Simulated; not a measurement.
**AlCl3 (C2/m): the host for defect calculations**

Aim: the runs on the perfect crystal AlCl3 (C2/m) that a defect calculation needs first.

Calculated with an electronic-structure code; plane-wave PAW DFT, PBEsol; single point of the host's primitive cell on a dense mesh, in the first sound run; inputs show where later runs differ.

Most raw output is cut from this account.

## (1) The starting structure

Symmetry: C2/m, No. 12, monoclinic system. Conventional cell: a = 5.934 Å, b = 10.276 Å, c = 6.578 Å, α = 90.00°, β = 106.81°, γ = 90.00°. Nearest to Al lie 6 Cl at 2.32 Å. Nearest to Cl lie 2 Al at 2.32 Å. Nearest to Cl lie 2 Al at 2.32 Å. Farther neighbours and most contacts between anions are not listed.

## (2) Primitive cell on a dense mesh

A dense mesh gives the host's converged energy, against which the supercell's sampling is tested.

The input, dense/input.yaml:

```yaml
crystal:
  lattice:
    - [2.9668303453, -5.138118426, 0.0017750946]
    - [2.9668303453, 5.138118426, 0.0017750946]
    - [-1.9059097029, 0.0, 6.2958800045]
  atoms:
    - { symbol: Al, position: [0.8333672642, 0.1666327358, 0.0] }
    - { symbol: Al, position: [0.1666327358, 0.8333672642, 0.0] }
    - { symbol: Cl, position: [0.7917932943, 0.7917932943, 0.7889144633] }
    - { symbol: Cl, position: [0.2082067057, 0.2082067057, 0.2110855367] }
    - { symbol: Cl, position: [0.5676065227, 0.9269155409, 0.2109090218] }
    - { symbol: Cl, position: [0.0730844591, 0.4323934773, 0.7890909782] }
    - { symbol: Cl, position: [0.4323934773, 0.0730844591, 0.7890909782] }
    - { symbol: Cl, position: [0.9269155409, 0.5676065227, 0.2109090218] }
basis:
  ecutwfc: 420
  xc_grid: 2
hamiltonian:
  xc: pbesol
kpoints:
  mp_grid: { grid: [6, 6, 5] }
scf:
  occupations: { method: fermi_dirac, width: 0.01 }
  max_iter: 80
```

The run is started by

```
$ dft run input.yaml --threads 4 --pin off --max-ram 7536MiB --backend cpu --events-out ev --progress --plain --runs-dir out
```

Wall time 2.4 s (4 threads of Intel Xeon Platinum 8488C (Sapphire Rapids), shared host); peak memory 0.67 GiB.

## (3) Self-consistent run

This step: plane-wave PAW DFT, PBEsol; single point of the defect-free supercell, a test of its k-points.

System of this step: AlCl3 (C2/m). The cell holds 96 atoms: 24 Al and 72 Cl. Cell: a = 15.698 Å, b = 11.866 Å, c = 13.156 Å, α = 81.7°, β = 102.6°, γ = 79.1°.

The input, pristine.sampling/input.yaml:

```yaml
crystal:
  lattice:
    - [11.8673213811, 10.2762368521, 0.0071003784]
    - [-5.9336606905, 10.2762368521, -0.0035501892]
    - [-3.8118194059, 0.0, 12.5917600091]
  atoms:
    - { symbol: Al, position: [0.0555442453, 0.1110884905, 0.0] }
    - { symbol: Al, position: [0.0555442453, 0.6110884905, 0.0] }
    - { symbol: Al, position: [0.3888775786, 0.2777551572, 0.0] }
    - { symbol: Al, position: [0.3888775786, 0.7777551572, 0.0] }
    - { symbol: Al, position: [0.7222109119, 0.4444218239, 0.0] }
    - { symbol: Al, position: [0.7222109119, 0.9444218239, 0.0] }
    - { symbol: Al, position: [0.2777890881, 0.0555781761, 0.0] }
    - { symbol: Al, position: [0.2777890881, 0.5555781761, 0.0] }
    - { symbol: Al, position: [0.6111224214, 0.2222448428, 0.0] }
    - { symbol: Al, position: [0.6111224214, 0.7222448428, 0.0] }
    - { symbol: Al, position: [0.9444557547, 0.3889115095, 0.0] }
    - { symbol: Al, position: [0.9444557547, 0.8889115095, 0.0] }
    - { symbol: Cl, position: [0.2639310981, 0.2360689019, 0.3944572316] }
    - { symbol: Cl, position: [0.2639310981, 0.7360689019, 0.3944572316] }
    - { symbol: Cl, position: [0.5972644314, 0.4027355686, 0.3944572316] }
    - { symbol: Cl, position: [0.5972644314, 0.9027355686, 0.3944572316] }
    - { symbol: Cl, position: [0.9305977647, 0.0694022353, 0.3944572316] }
    - { symbol: Cl, position: [0.9305977647, 0.5694022353, 0.3944572316] }
    - { symbol: Cl, position: [0.0694022353, 0.4305977647, 0.1055427684] }
    - { symbol: Cl, position: [0.0694022353, 0.9305977647, 0.1055427684] }
    - { symbol: Cl, position: [0.4027355686, 0.0972644314, 0.1055427684] }
    - { symbol: Cl, position: [0.4027355686, 0.5972644314, 0.1055427684] }
    - { symbol: Cl, position: [0.7360689019, 0.2639310981, 0.1055427684] }
    - { symbol: Cl, position: [0.7360689019, 0.7639310981, 0.1055427684] }
    - { symbol: Cl, position: [0.308971847, 0.3706826621, 0.1054545109] }
    - { symbol: Cl, position: [0.308971847, 0.8706826621, 0.1054545109] }
    - { symbol: Cl, position: [0.6423051803, 0.0373493288, 0.1054545109] }
    - { symbol: Cl, position: [0.6423051803, 0.5373493288, 0.1054545109] }
    - { symbol: Cl, position: [0.9756385137, 0.2040159954, 0.1054545109] }
    - { symbol: Cl, position: [0.9756385137, 0.7040159954, 0.1054545109] }
[... 60 atom lines left out ...]
    - { symbol: Cl, position: [0.1892021742, 0.1311433167, 0.6054545109] }
    - { symbol: Cl, position: [0.1892021742, 0.6311433167, 0.6054545109] }
    - { symbol: Cl, position: [0.5225355076, 0.2978099833, 0.6054545109] }
    - { symbol: Cl, position: [0.5225355076, 0.7978099833, 0.6054545109] }
    - { symbol: Cl, position: [0.8558688409, 0.46447665, 0.6054545109] }
    - { symbol: Cl, position: [0.8558688409, 0.96447665, 0.6054545109] }
basis:
  ecutwfc: 420
  xc_grid: 2
hamiltonian:
  xc: pbesol
kpoints:
  mp_grid: { grid: [1, 1, 1] }
scf:
  occupations: { method: fermi_dirac, width: 0.01 }
  max_iter: 80
```

Wall time 8.6 s (4 threads); peak memory 2.5 GiB; 32 s of CPU time.

Numbers from this step:

* energy over dense mesh: 0.001239 eV/atom

## (4) Defect free supercell relaxed from its symmetric sites

This cell, the one that will hold the defects, is built from the relaxed host. Its coarser k-points can move the atoms a little, so it is relaxed from the symmetric sites, as the reference for the test of stability.

This step: plane-wave PAW DFT, PBEsol; relaxation of the defect-free supercell from its symmetric sites.

pristine.symmetric/input.yaml, as its differences from pristine.sampling/input.yaml of step 3:

```diff
@@ -53 +53,12 @@
   max_iter: 80
+output:
+  forces: true
+relax:
+  f_tol: 0.01
+  max_steps: 60
+  escape_saddle: false
+checkpoint:
+  write: "../pristine.symmetric.run"
+  compress: false
+  write_wavefunctions: false
+  write_every: 100000
```

The job ended after 17 s (4 threads; peak memory 2.6 GiB).

No atom moved by 0.005 Å in the relaxation.

## (5) Defect free supercell relaxed from displaced atoms

This step: plane-wave PAW DFT, PBEsol; relaxation of the defect-free supercell from random displacements, a test of the host's stability.

pristine.rattled/input.yaml, as its differences from pristine.symmetric/input.yaml of step 4:

```diff
@@ -57,6 +57,6 @@
   f_tol: 0.01
-  max_steps: 60
-  escape_saddle: false
+  max_steps: 120
+  random_displacement: { amplitude: 0.08, seed: 57 }
 checkpoint:
-  write: "../pristine.symmetric.run"
+  write: "../pristine.rattled.run"
   compress: false
```

The job ended after 58 s (4 threads; peak memory 2.6 GiB).

The steps of the relaxation:

| step | energy less that of the first step (eV) | largest force component (eV/Å) |
| --- | --- | --- |
| 1 | 0.0000 | 1.4255 |
| 2 | -1.3543 | 0.8867 |
| 3 | -2.1470 | 0.0697 |
| 4 | -2.1541 | 0.0052 |
| 5 | -2.1541 | 0.0052 |
| 6 | -2.1561 | 0.0097 |
| 7 | -2.1567 | 0.0063 |

The relaxation ends 22 meV an atom lower than the displaced start, with a largest force component of 0.0063 eV/Å.

## (6) Summary of results

```json
{
  "supercell relaxed in its symmetry less the displaced and relaxed one": "0.000 eV",
  "energy an atom at the zone centre alone less that on the dense mesh": "0.001 eV"
}
```

**Reading.** Step 5: The energy fell by 2.157 eV from the randomly displaced start; the atoms end within 0.005 Å of the sites as typed, once the mean shift is taken out. The displaced cell ends within 0.01 eV of the symmetric one relaxed in its symmetry, so no lower structure shows in this supercell. All at zero temperature.

[Logs are printed without paths, hosts, clocks, repeated set-up lines and the standing remarks that a program may print on its own settings, such as how far it seeks lower states.]

[Hosts, paths, dates, database ids (printed as entryN), source tags and the programs' standing remarks are cut or masked in the printed files.]

[Runs of the host that timed out are not shown.]

[For some hosts the program warned that the k-mesh of the response run may be too coarse for force constants and the static dielectric constant; such warnings are not always shown.]
